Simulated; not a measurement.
# Na_i (void) (0) in a 54-atom cell of ZnSe (F-43m)

Wanted: the geometry of Na_i (void) at charge 0 in ZnSe (F-43m), and the states that it brings. We take a cell of 54 host atoms with 1 Na put in.

Calculated with an electronic-structure code; plane-wave PAW DFT, r2SCAN; relaxation and single points of a defect supercell.

### 1. Set-up

The cell holds 55 atoms: 27 Zn, 27 Se and 1 Na. Its edges and angles: a = 12.017 Å, b = 12.017 Å, c = 12.017 Å, α = 60.0°, β = 60.0°, γ = 60.0°. It derives from ZnSe (space group F-43m). Nearest the centre at fractional (0.167, 0.833, 0.833): Na55 at 0.00 Å, Se36 at 2.45 Å, Se18 at 2.45 Å, Se6 at 2.45 Å, Se14 at 2.45 Å, Zn35 at 2.83 Å, Zn31 at 2.83 Å, Zn23 at 2.83 Å.

The host's dielectric constants go in as inputs: 7.48 for the electrons alone, 10.54 with the ions, computed on the host (DFPT, PBEsol, on the r2SCAN cell), and a cell off the functional's own equilibrium shifts the ionic part.

The cell's shortest repeat is 12.0 Å.

The run is spin-polarised, with the moment locked to 1 μB.

### 2. Relaxation, r2SCAN

Each atom starts 0.05 Å or so off its site in a random direction: a symmetric start keeps its symmetry, and would miss off-centre moves and Jahn–Teller distortions. Forces are taken at one point at (¼, ¼, ¼). The electron count is odd, so at least one spin is unpaired; this run locks the moment at 1 μB.

q0_M1.relax/input.yaml reads:

```yaml
crystal:
  lattice:
    - [0.0, 8.4973275, 8.4973275]
    - [8.4973275, 0.0, 8.4973275]
    - [8.4973275, 8.4973275, 0.0]
  atoms:
    - { symbol: Zn, position: [0.0, 0.0, 0.0] }
    - { symbol: Se, position: [0.08333333, 0.08333333, 0.08333333] }
    - { symbol: Zn, position: [0.0, 0.0, 0.33333333] }
    - { symbol: Se, position: [0.08333333, 0.08333333, 0.41666667] }
    - { symbol: Zn, position: [0.0, 0.0, 0.66666667] }
    - { symbol: Se, position: [0.08333333, 0.08333333, 0.75] }
    - { symbol: Zn, position: [0.0, 0.33333333, 0.0] }
    - { symbol: Se, position: [0.08333333, 0.41666667, 0.08333333] }
    - { symbol: Zn, position: [0.0, 0.33333333, 0.33333333] }
    - { symbol: Se, position: [0.08333333, 0.41666667, 0.41666667] }
    - { symbol: Zn, position: [0.0, 0.33333333, 0.66666667] }
    - { symbol: Se, position: [0.08333333, 0.41666667, 0.75] }
    - { symbol: Zn, position: [0.0, 0.66666667, 0.0] }
    - { symbol: Se, position: [0.08333333, 0.75, 0.08333333] }
    - { symbol: Zn, position: [0.0, 0.66666667, 0.33333333] }
    - { symbol: Se, position: [0.08333333, 0.75, 0.41666667] }
    - { symbol: Zn, position: [0.0, 0.66666667, 0.66666667] }
    - { symbol: Se, position: [0.08333333, 0.75, 0.75] }
    - { symbol: Zn, position: [0.33333333, 0.0, 0.0] }
    - { symbol: Se, position: [0.41666667, 0.08333333, 0.08333333] }
    - { symbol: Zn, position: [0.33333333, 0.0, 0.33333333] }
    - { symbol: Se, position: [0.41666667, 0.08333333, 0.41666667] }
    - { symbol: Zn, position: [0.33333333, 0.0, 0.66666667] }
    - { symbol: Se, position: [0.41666667, 0.08333333, 0.75] }
    - { symbol: Zn, position: [0.33333333, 0.33333333, 0.0] }
    - { symbol: Se, position: [0.41666667, 0.41666667, 0.08333333] }
    - { symbol: Zn, position: [0.33333333, 0.33333333, 0.33333333] }
    - { symbol: Se, position: [0.41666667, 0.41666667, 0.41666667] }
    - { symbol: Zn, position: [0.33333333, 0.33333333, 0.66666667] }
    - { symbol: Se, position: [0.41666667, 0.41666667, 0.75] }
    - { symbol: Zn, position: [0.33333333, 0.66666667, 0.0] }
    - { symbol: Se, position: [0.41666667, 0.75, 0.08333333] }
    - { symbol: Zn, position: [0.33333333, 0.66666667, 0.33333333] }
    - { symbol: Se, position: [0.41666667, 0.75, 0.41666667] }
    - { symbol: Zn, position: [0.33333333, 0.66666667, 0.66666667] }
    - { symbol: Se, position: [0.41666667, 0.75, 0.75] }
    - { symbol: Zn, position: [0.66666667, 0.0, 0.0] }
    - { symbol: Se, position: [0.75, 0.08333333, 0.08333333] }
    - { symbol: Zn, position: [0.66666667, 0.0, 0.33333333] }
    - { symbol: Se, position: [0.75, 0.08333333, 0.41666667] }
    - { symbol: Zn, position: [0.66666667, 0.0, 0.66666667] }
    - { symbol: Se, position: [0.75, 0.08333333, 0.75] }
    - { symbol: Zn, position: [0.66666667, 0.33333333, 0.0] }
    - { symbol: Se, position: [0.75, 0.41666667, 0.08333333] }
    - { symbol: Zn, position: [0.66666667, 0.33333333, 0.33333333] }
    - { symbol: Se, position: [0.75, 0.41666667, 0.41666667] }
    - { symbol: Zn, position: [0.66666667, 0.33333333, 0.66666667] }
    - { symbol: Se, position: [0.75, 0.41666667, 0.75] }
    - { symbol: Zn, position: [0.66666667, 0.66666667, 0.0] }
    - { symbol: Se, position: [0.75, 0.75, 0.08333333] }
    - { symbol: Zn, position: [0.66666667, 0.66666667, 0.33333333] }
    - { symbol: Se, position: [0.75, 0.75, 0.41666667] }
    - { symbol: Zn, position: [0.66666667, 0.66666667, 0.66666667] }
    - { symbol: Se, position: [0.75, 0.75, 0.75] }
    - { symbol: Na, position: [0.166667, 0.833333, 0.833333] }
  host:
    repeats: [3, 3, 3]
    atoms:
      - { symbol: Zn, position: [0.0, 0.0, 0.0] }
      - { symbol: Se, position: [0.25, 0.25, 0.25] }
basis:
  ecutwfc: 500
  xc_grid: 2
hamiltonian:
  xc: r2scan
  pseudopotentials: { kind: paw, paw: { folder: soft_1 } }
kpoints:
  mp_grid: { grid: [1, 1, 1], shift: [0.25, 0.25, 0.25] }
magnetization:
  spin_polarized: true
  initial_magnetization: 1
  spin_locking: { lock_magnetization: hard }
scf:
  occupations: { method: fixed }
  max_iter: 80
output:
  forces: true
  charged_corrections:
    epsilon: 7.48
    static_epsilon: 10.54
    defect_position: [0.166667, 0.833333, 0.833333]
relax:
  f_tol: 0.02
  max_steps: 80
  random_displacement: { amplitude: 0.05, seed: 9300 }
checkpoint:
  write: "../q0_M1.relax.run"
  compress: false
  write_wavefunctions: true
  write_every: 100000
```

Launch:

```sh
$ dft run input.yaml --threads 4 --pin off --max-ram 15073MiB --backend cpu --events-out ev --progress --plain --runs-dir out
```

Numbers of over 12 decimals in the logs are rounded to 6 here.

The log of the run:

```text
[... repeated set-up lines and file paths are left out, and long positions are rounded to six places ...]
Warning: This run holds its total moment fixed (magnetization.spin_locking.lock_magnetization: hard) and mixes its density by anderson or broyden (scf.mixing.algorithm, typed or taken by auto). [...]
Engine: dft, aarch64-unknown-linux-gnu
Pseudopotentials: kind: paw
Pseudopotential: Zn, paw, valence charge 12, recommended cutoff 500 eV (meta_gga), soft_1/Zn.paw
Pseudopotential: Se, paw, valence charge 16, recommended cutoff 500 eV (meta_gga), soft_1/Se.paw
Pseudopotential: Na, paw, valence charge 9, recommended cutoff 500 eV (meta_gga), soft_1/Na.paw
Functional definition: r2SCAN
  parameter k0 = 0.174
  parameter k1 = 0.065
  parameter a1 = 4.9479
  exchange = r2scan_x(k0 = k0, k1 = k1, a1 = a1)
  correlation = r2scan_c
Crystal: 55 atoms, lattice volume = 1227.092 Å³
Basis set: ecut = 500 eV, 30923 PW (Γ), exchange–correlation on 180×180×180 points (8 copies of the dense FFT grid, shifted against one another)
Bands: 460, of which v1, the nominal top of the filled ones, is band 383 counted from 1 (382 counted from 0)
Symmetry: 1 space group operations
k-points: 1
Non-local potential: Zn, projectors of the file, l = 0: 2, l = 1: 2, l = 2: 3, l = 3: 1
Non-local potential: Se, projectors of the file, l = 0: 2, l = 1: 2, l = 2: 3, l = 3: 1
Non-local potential: Na, projectors of the file, l = 0: 3, l = 1: 2, l = 2: 1
PAW form: soft (Blöchl's): semilocal exchange-correlation on the pseudo side does not see the compensation charge
PAW frozen core: Zn, regenerated for the run's functional (the file was generated under x = pbe(κ = 0.804, μ = 0.219515), c = pbe(β = 0.066725))
PAW frozen core: Se, regenerated for the run's functional (the file was generated under x = pbe(κ = 0.804, μ = 0.219515), c = pbe(β = 0.066725))
PAW frozen core: Na, regenerated for the run's functional (the file was generated under x = pbe(κ = 0.804, μ = 0.219515), c = pbe(β = 0.066725))
PAW one-centre angular grid: Zn, 590 points (default); XC on 160 Gauss nodes
PAW one-centre angular grid: Se, 590 points (default); XC on 160 Gauss nodes
PAW one-centre angular grid: Na, 302 points (default); XC on 317 of its mesh's 2451 points in the sphere
Initial density: superposition of atomic densities (chi_scale 0.1, normalization cell, long waves kept (reshape's long-wave potential 0.18 eV rms))
Starting moments: Σ|m| = 1 μB on 55 of 55 sites
Initial wavefunctions: pseudopotential atomic-orbital guess
Functional: x = r2scan, c = r2scan; τ floored in thin density (d = 2e-4 eV/Å³)
SCF iter   1: F=—  HF=-239242.121824 eV  |F-HF|=—  |Δ(HF+E_count)|=         —  Δρ=3.72e-2 (↑3.57e-2 ↓3.72e-2)  dr2=4.16e1  dr2_τ=4.69e-2  dr2_m=3.59e-2  M=1.000 μB ∫|m|=1.020 μB  β_m=1.20  ethr=3.10e-3  ⟨swp⟩=4.0  Hψ=3064  notcnv=0  defer=148
preconditioner: auto → Resta (q_TF=auto, 2.522 Å⁻¹)  ε∞=4.4  [insulator: Δε(μ)=0.652 eV  Ē_g=12.779 eV  n_scr=330 (ndim 8)  ℏωp=23.4 eV  f_vac=0.055  ε∞_Penn≈4.4]
spin=Collinear: Resta preconditioning applied to the charge; magnetization (m = ρ↑ − ρ↓) channel mixes plain (no charge-response kernel on spin).
SCF iter   2: F=—  HF=-239234.491578 eV  |F-HF|=—  |Δ(HF+E_count)|=    7.63e0  Δρ=1.93e-2 (↑1.93e-2 ↓1.93e-2)  dr2=1.33e1  dr2_τ=1.91e-2  dr2_m=8.74e-4  M=1.000 μB ∫|m|=1.065 μB  β_m=1.20  ethr=3.10e-3  ⟨swp⟩=2.0  Hψ=1466  notcnv=0  defer=144  κ⁻¹=1.0e0(r=1)
SCF iter   3: F=—  HF=-239231.921496 eV  |F-HF|=—  |Δ(HF+E_count)|=    2.57e0  Δρ=6.32e-3 (↑6.32e-3 ↓6.07e-3)  dr2=1.55e0  dr2_τ=3.38e-3  dr2_m=2.06e-3  M=1.000 μB ∫|m|=1.087 μB  β_m=1.20  ethr=1.74e-3  ⟨swp⟩=2.5  Hψ=1544  notcnv=0  defer=147  κ⁻¹=1.5e-2(r=2)
SCF iter   4: F=—  HF=-239231.699077 eV  |F-HF|=—  |Δ(HF+E_count)|=   2.22e-1  Δρ=2.57e-3 (↑2.17e-3 ↓2.57e-3)  dr2=2.54e-1  dr2_τ=6.61e-4  dr2_m=3.51e-3  M=1.000 μB ∫|m|=1.089 μB  β_m=1.20  ethr=2.03e-4  ⟨swp⟩=2.0  Hψ=1523  notcnv=0  defer=149  κ⁻¹=4.6e-3(r=3)
SCF iter   5: F=—  HF=-239231.834818 eV  |F-HF|=—  |Δ(HF+E_count)|=   1.36e-1  Δρ=1.75e-3 (↑1.75e-3 ↓1.58e-3)  dr2=1.09e-1  dr2_τ=2.75e-4  dr2_m=5.74e-4  M=1.000 μB ∫|m|=1.090 μB  β_m=1.20  ethr=3.31e-5  ⟨swp⟩=3.0  Hψ=1408  notcnv=0  defer=151  κ⁻¹=2.3e-3(r=4)
SCF iter   6: F=—  HF=-239231.832570 eV  |F-HF|=—  |Δ(HF+E_count)|=   2.25e-3  Δρ=8.28e-4 (↑8.16e-4 ↓8.28e-4)  dr2=2.15e-2  dr2_τ=5.02e-5  dr2_m=2.53e-5  M=1.000 μB ∫|m|=1.094 μB  β_m=1.20  ethr=1.43e-5  ⟨swp⟩=3.0  Hψ=1549  notcnv=0  defer=151  κ⁻¹=1.7e-4(r=5)
SCF iter   7: F=—  HF=-239231.821754 eV  |F-HF|=—  |Δ(HF+E_count)|=   1.08e-2  Δρ=4.31e-4 (↑4.26e-4 ↓4.31e-4)  dr2=5.43e-3  dr2_τ=2.41e-5  dr2_m=8.24e-6  M=1.000 μB ∫|m|=1.093 μB  β_m=1.20  ethr=2.81e-6  ⟨swp⟩=2.0  Hψ=941  notcnv=0  defer=151  κ⁻¹=5.7e-5(r=6)
SCF iter   8: F=—  HF=-239231.821833 eV  |F-HF|=—  |Δ(HF+E_count)|=   7.94e-5  Δρ=2.19e-4 (↑2.19e-4 ↓2.18e-4)  dr2=1.26e-3  dr2_τ=3.30e-6  dr2_m=2.09e-6  M=1.000 μB ∫|m|=1.093 μB  β_m=1.20  ethr=7.10e-7  ⟨swp⟩=2.0  Hψ=1689  notcnv=0  defer=151  κ⁻¹=3.9e-6(r=7)
SCF iter   9: F=—  HF=-239231.822912 eV  |F-HF|=—  |Δ(HF+E_count)|=   1.08e-3  Δρ=1.94e-4 (↑1.94e-4 ↓1.91e-4)  dr2=1.08e-3  dr2_τ=1.93e-6  dr2_m=1.24e-6  M=1.000 μB ∫|m|=1.093 μB  β_m=1.20  ethr=1.64e-7  ⟨swp⟩=2.0  Hψ=1133  notcnv=0  defer=151  κ⁻¹=2.9e-6(r=8)
SCF iter  10: F=—  HF=-239231.822799 eV  |F-HF|=—  |Δ(HF+E_count)|=   1.13e-4  Δρ=6.98e-5 (↑6.98e-5 ↓6.95e-5)  dr2=1.91e-4  dr2_τ=2.92e-7  dr2_m=8.20e-8  M=1.000 μB ∫|m|=1.092 μB  β_m=1.20  ethr=1.42e-7  ⟨swp⟩=2.0  Hψ=1485  notcnv=0  defer=151  κ⁻¹=5.8e-7(r=8)
SCF iter  11: F=—  HF=-239231.822664 eV  |F-HF|=—  |Δ(HF+E_count)|=   1.35e-4  Δρ=2.82e-5 (↑2.79e-5 ↓2.82e-5)  dr2=3.58e-5  dr2_τ=8.53e-8  dr2_m=6.97e-8  M=1.000 μB ∫|m|=1.092 μB  β_m=1.20  ethr=2.49e-8  ⟨swp⟩=2.0  Hψ=1144  notcnv=0  defer=151  κ⁻¹=3.7e-6(r=8)
SCF iter  12: F=-239231.822629 eV  HF=-239231.822627 eV  |F-HF|=1.66e-6  |Δ(HF+E_count)|=   3.70e-5  Δρ=9.59e-6 (↑9.59e-6 ↓9.00e-6)  dr2=1.83e-6  dr2_τ=7.58e-9  dr2_m=4.15e-8  M=1.000 μB ∫|m|=1.092 μB  ethr=1.31e-9  ⟨swp⟩=4.0  Hψ=2891  notcnv=0
SCF 1 converged in 12 iterations: F = -239231.822629 eV  dr2 = 1.83e-6
  greatest PAW one-centre occupation: 1.002 electrons in one spin orbital (limit 2), on the Na atom at site 54 (counted from 0), in its partial waves of l = 0
relax step   1: F+E_penalty+E_count = -239231.82262875 eV  Δ(F+E_penalty+E_count) = +0.000e0 eV  max|allowed force component| = 1.252e0 eV/Å  Δτ_max = 0.0000 Å  (12 SCF iters, dr2 threshold 1.00e-5 eV, accepted)
[... the SCF cycles and remarks between the steps are left out from here to the last step ...]
relax step   2: F+E_penalty+E_count = -239232.75994917 eV  Δ(F+E_penalty+E_count) = -9.373e-1 eV  max|allowed force component| = 3.976e-1 eV/Å  Δτ_max = 0.1174 Å  (8 SCF iters, dr2 threshold 9.80e-5 eV, accepted)
relax step   3: F+E_penalty+E_count = -239232.87723636 eV  Δ(F+E_penalty+E_count) = -1.173e-1 eV  max|allowed force component| = 1.137e-1 eV/Å  Δτ_max = 0.0718 Å  (8 SCF iters, dr2 threshold 9.88e-6 eV, accepted)
relax step   4: F+E_penalty+E_count = -239232.88105906 eV  Δ(F+E_penalty+E_count) = -3.823e-3 eV  max|allowed force component| = 3.064e-2 eV/Å  Δτ_max = 0.0133 Å  (8 SCF iters, dr2 threshold 1.06e-6 eV, accepted)
relax step   5: F+E_penalty+E_count = -239232.88105912 eV  Δ(F+E_penalty+E_count) = -5.838e-8 eV  max|allowed force component| = 3.170e-2 eV/Å  Δτ_max = 0.0108 Å  (8 SCF iters, rejected (line search))
relax step   6: F+E_penalty+E_count = -239232.88105908 eV  Δ(F+E_penalty+E_count) = -2.162e-8 eV  max|allowed force component| = 3.046e-2 eV/Å  Δτ_max = 0.0000 Å  (8 SCF iters, accepted)
relax step   7: F+E_penalty+E_count = -239232.88106110 eV  Δ(F+E_penalty+E_count) = -2.017e-6 eV  max|allowed force component| = 3.166e-2 eV/Å  Δτ_max = 0.0108 Å  (8 SCF iters, accepted)
relax step   8: F+E_penalty+E_count = -239232.88159432 eV  Δ(F+E_penalty+E_count) = -5.332e-4 eV  max|allowed force component| = 3.672e-3 eV/Å  Δτ_max = 0.0058 Å  (6 SCF iters, dr2 threshold 9.91e-7 eV, accepted)
iter 1 solved again at ethr=2.61e-11 eV; its pass at ethr=3.10e-3 eV (dr2=2.00e-7 eV) is discarded
SCF iter   1: F=—  HF=-239232.881594 eV  |F-HF|=—  |Δ(HF+E_count)|=         —  Δρ=1.99e-6 (↑1.89e-6 ↓1.99e-6)  dr2=2.00e-7  dr2_τ=1.71e-9  dr2_m=3.32e-9  M=1.000 μB ∫|m|=1.091 μB  β_m=1.20  ethr=2.61e-11  ⟨swp⟩=1.0  Hψ=2402  notcnv=0  defer=138
SCF iter   2: F=—  HF=-239232.881594 eV  |F-HF|=—  |Δ(HF+E_count)|=   1.08e-7  Δρ=1.51e-6 (↑1.50e-6 ↓1.51e-6)  dr2=1.28e-7  dr2_τ=3.20e-10  dr2_m=1.30e-10  M=1.000 μB ∫|m|=1.091 μB  β_m=1.20  ethr=2.61e-11  ⟨swp⟩=2.0  Hψ=834  notcnv=0  defer=138  κ⁻¹=1.0e0(r=1)
SCF iter   3: F=—  HF=-239232.881594 eV  |F-HF|=—  |Δ(HF+E_count)|=   1.27e-7  Δρ=8.42e-7 (↑7.58e-7 ↓8.42e-7)  dr2=2.45e-8  dr2_τ=9.05e-11  dr2_m=8.10e-10  M=1.000 μB ∫|m|=1.091 μB  β_m=1.20  ethr=1.31e-11  ⟨swp⟩=3.0  Hψ=2456  notcnv=0  κ⁻¹=1.2e-1(r=2)
SCF iter   4: F=-239232.881594 eV  HF=-239232.881594 eV  |F-HF|=8.44e-10  |Δ(HF+E_count)|=   1.42e-8  Δρ=4.61e-7 (↑4.61e-7 ↓4.37e-7)  dr2=6.01e-9  dr2_τ=1.17e-11  dr2_m=3.18e-11  M=1.000 μB ∫|m|=1.091 μB  ethr=3.21e-12  ⟨swp⟩=3.0  Hψ=2156  notcnv=0
SCF 9 converged in 4 iterations: F = -239232.881594 eV  dr2 = 6.01e-9
relax step   9: F+E_penalty+E_count = -239232.88159438 eV  Δ(F+E_penalty+E_count) = -6.054e-8 eV  max|allowed force component| = 3.632e-3 eV/Å  Δτ_max = 0.0000 Å  (4 SCF iters, accepted)
NSCF: frozen V_eff on 1 k-points
the band table was solved once a step of the walk had ended and its energy, with any forces and stress, was formed, with the checks that follow a solve (3302 applications of the Hamiltonian). They found nothing against the state; [...]
iter 1 solved again at ethr=1.00e-12 eV; its pass at ethr=3.10e-3 eV (dr2=6.02e-9 eV) is discarded
SCF iter   1: F=—  HF=-239232.881594 eV  |F-HF|=—  |Δ(HF+E_count)|=         —  Δρ=4.61e-7 (↑4.61e-7 ↓4.37e-7)  dr2=6.00e-9  dr2_τ=1.17e-11  dr2_m=3.18e-11  M=1.000 μB ∫|m|=1.091 μB  β_m=1.20  ethr=1.00e-12  ⟨swp⟩=2.0  Hψ=3039  notcnv=0
SCF iter   2: F=-239232.881594 eV  HF=-239232.881594 eV  |F-HF|=6.69e-10  |Δ(HF+E_count)|=  2.62e-10  Δρ=2.95e-7 (↑2.92e-7 ↓2.95e-7)  dr2=3.29e-9  dr2_τ=6.11e-12  dr2_m=1.51e-12  M=1.000 μB ∫|m|=1.091 μB  ethr=1.00e-12  ⟨swp⟩=2.0  Hψ=1691  notcnv=0
SCF 10 converged in 2 iterations: F = -239232.881594 eV  dr2 = 3.29e-9
NSCF: frozen V_eff on 1 k-points
the band table was solved once a step of the walk had ended and its energy, with any forces and stress, was formed, with the checks that follow a solve (2383 applications of the Hamiltonian). They found nothing against the state; [...]
SCF converged after 2 iterations
Stability not checked: this state was not tested for a lower state beside it, because the mixer in use, unlike msr1, does not test its closes by its own steps (another_mixer; see scf.mixing.algorithm and scf.lower_state_search)
Magnetization: 1.0000 μB (383.0000 up, 382.0000 down)
Absolute magnetization: 1.0817 μB (∫|ρ↑−ρ↓|, with the PAW one-centre terms)
Spin contamination: 0.0003 ħ² per cell (⟨S²⟩ above its minimum at these occupations)
Per-site moments (μB) at R_I (Å): [(0.010889, 0.994817), (0.011588, 0.994817), (0.0075601, 1.006415), [... 52 left out ...]
Free energy (F): -239232.881594 eV
Harris-Foulkes:  -239232.881594 eV  (|F-HF|=6.69e-10)
Internal energy: -239232.881594 eV  (E = F + TS)
E sigma→0 (E₀):  -239232.881594 eV
Fermi energy:    8.733746 (↑ 8.733746, ↓ 6.328160) eV
--- Per-component energies (eV) ---
  E_band       = -11033.133757
  E_kinetic    = 7078.795519
  E_local      = -131761.155196  (includes V_loc(G=0)·N_el)
  E_nonlocal   = 13037.616490
  E_hartree    = 60886.692364
  E_xc         = -4109.188149
  E_vxc        = -4067.293644  (∫ρ·V_xc dr)
  E_paw        = -109868.339735  (= ΣΔE_a)
  E_vpaw       = -17298.797164  (= ΣTr[D̂ρ^β])
  E_aug_tail   = 0.001860  (compensation charges beyond the density's cutoff)
  E_vtau       = 204.314018  (kinetic-family band-sum trace: ∫τ·v_τ [+ j·A + Jᵃ·Aᵃ] dr)
  E_ewald      = -74444.699305
  E_core_change = -52.605443  (= ΣΔE_core)
  E_smearing   = -0.000000  (= −TS)
  E_closure    = 0.000000  (closes the sum)
  Σ components = -239232.881594   (vs F -239232.881594, Δ=0.00e0)
--- Forces (eV/Å), atoms counted from 1 ---
  atom   1  Zn     0.00194847     0.00005852     0.00089151
  atom   2  Se    -0.00055298    -0.00004765    -0.00040653
  [... 2 atoms left out ...]
  atom   5  Zn    -0.00200773    -0.00004685     0.00150115
  atom   6  Se     0.00034865     0.00001476    -0.00239227
  [... 6 atoms left out ...]
  atom  13  Zn    -0.00222145     0.00118778    -0.00093020
  atom  14  Se    -0.00326183    -0.00073701     0.00094859
  [... 3 atoms left out ...]
  atom  18  Se     0.00044687     0.00163285    -0.00068472
  [... 4 atoms left out ...]
  atom  23  Zn    -0.00184414     0.00026113     0.00009757
  [... 7 atoms left out ...]
  atom  31  Zn    -0.00201484     0.00000118     0.00027183
  [... 3 atoms left out ...]
  atom  35  Zn     0.00193948     0.00080174    -0.00009494
  atom  36  Se    -0.00161071     0.00145587    -0.00088069
  [... 18 atoms left out ...]
  atom  55  Na     0.00218622    -0.00063542     0.00150018
  max |Σ_I F_I| component: 1.18e-3 eV/Å
--- Band table (eV) ---
  k-point 0 ↑: bands = ["-47.2811", "-41.2169", "-41.2165", "-41.2151", [... 452 left out ...] "14.5649", "14.5650", "14.5692", "14.6268"]
  k-point 0 ↓: bands = ["-47.2807", "-41.2105", "-41.2101", "-41.2088", [... 452 left out ...] "14.5924", "14.5925", "14.6029", "14.6527"]
--- Relaxed structure (9 steps of the walk, 8 accepted, 0 SCFs on fresh bases) ---
  F+E_penalty+E_count = -239232.88159438 eV   max|allowed force component| = 3.632e-3 eV/Å
  atoms:
    - { symbol: Zn, position: [-0.006369, 0.006908, 0.006508] }
    - { symbol: Se, position: [0.083848, 0.084617, 0.084215] }
    [... 2 atoms left out ...]
    - { symbol: Zn, position: [-0.006157, 0.006989, 0.660846] }
    - { symbol: Se, position: [0.079460, 0.094318, 0.746356] }
    [... 6 atoms left out ...]
    - { symbol: Zn, position: [-0.006125, 0.661240, 0.006560] }
    - { symbol: Se, position: [0.079399, 0.746787, 0.093964] }
    [... 3 atoms left out ...]
    - { symbol: Se, position: [0.079350, 0.746699, 0.746235] }
    [... 4 atoms left out ...]
    - { symbol: Zn, position: [0.339564, 0.006968, 0.660567] }
    [... 7 atoms left out ...]
    - { symbol: Zn, position: [0.339559, 0.660987, 0.006569] }
    [... 3 atoms left out ...]
    - { symbol: Zn, position: [0.339675, 0.661196, 0.660788] }
    - { symbol: Se, position: [0.426994, 0.746809, 0.746355] }
    [... 18 atoms left out ...]
    - { symbol: Na, position: [0.166522, 0.833748, 0.833439] }
```

Run time: 18 min. Hardware: 4 threads of Arm Neoverse V1, shared host; peak memory 8.1 GiB; 73 min of CPU time.

Step by step:

```
step  energy less that of the first step (eV)  largest force component (eV/Å)
   1                                   0.0000                          1.2524
   2                                  -0.9373                          0.3976
   3                                  -1.0546                          0.1137
   4                                  -1.0584                          0.0306
   5                                  -1.0584                          0.0317
   6                                  -1.0584                          0.0305
   7                                  -1.0584                          0.0317
   8                                  -1.0590                          0.0037
   9                                  -1.0590                          0.0036
```

Relaxation step 5 was tried and not accepted.

The atoms that moved most (Å, from the sites as typed, ahead of the random displacement, the mean shift of all atoms taken out):

```
atom      dx      dy      dz  length
Se18  -0.065  -0.065  -0.065   0.113
Zn31   0.002   0.109   0.002   0.109
Zn23   0.002   0.002   0.109   0.109
 Zn1   0.109   0.002   0.002   0.109
Se14   0.058   0.057  -0.064   0.104
Se36  -0.063   0.057   0.058   0.103
 Se6   0.057  -0.063   0.057   0.103
Zn15   0.060   0.060  -0.058   0.103
```

The largest force component ends at 0.0036 eV/Å, within the tolerance of 0.02 eV/Å. The energy fell by 1.06 eV, counted from the randomly displaced start.

Neighbours of Na55 at the end:

```
atom  distance (Å)
Se36         2.556
Se14         2.556
 Se6         2.557
Se18         2.565
Zn13         2.933
Zn35         2.933
 Zn5         2.934
Zn31         2.942
 Zn1         2.942
Zn23         2.942
```

(Continued in part 2 of 2.)

[Logs are printed without paths, hosts, clocks, repeated set-up lines and the standing remarks that a program may print on its own settings, such as how far it seeks lower states.]

[Hosts, paths, dates, database ids (printed as entryN), source tags and the programs' standing remarks are cut or masked in the printed files.]

[A defect's name tells the site on which it was built; relaxed atoms can leave that site.]

[For some hosts the program warned that the k-mesh of the response run may be too coarse for force constants and the static dielectric constant; such warnings are not shown here.]
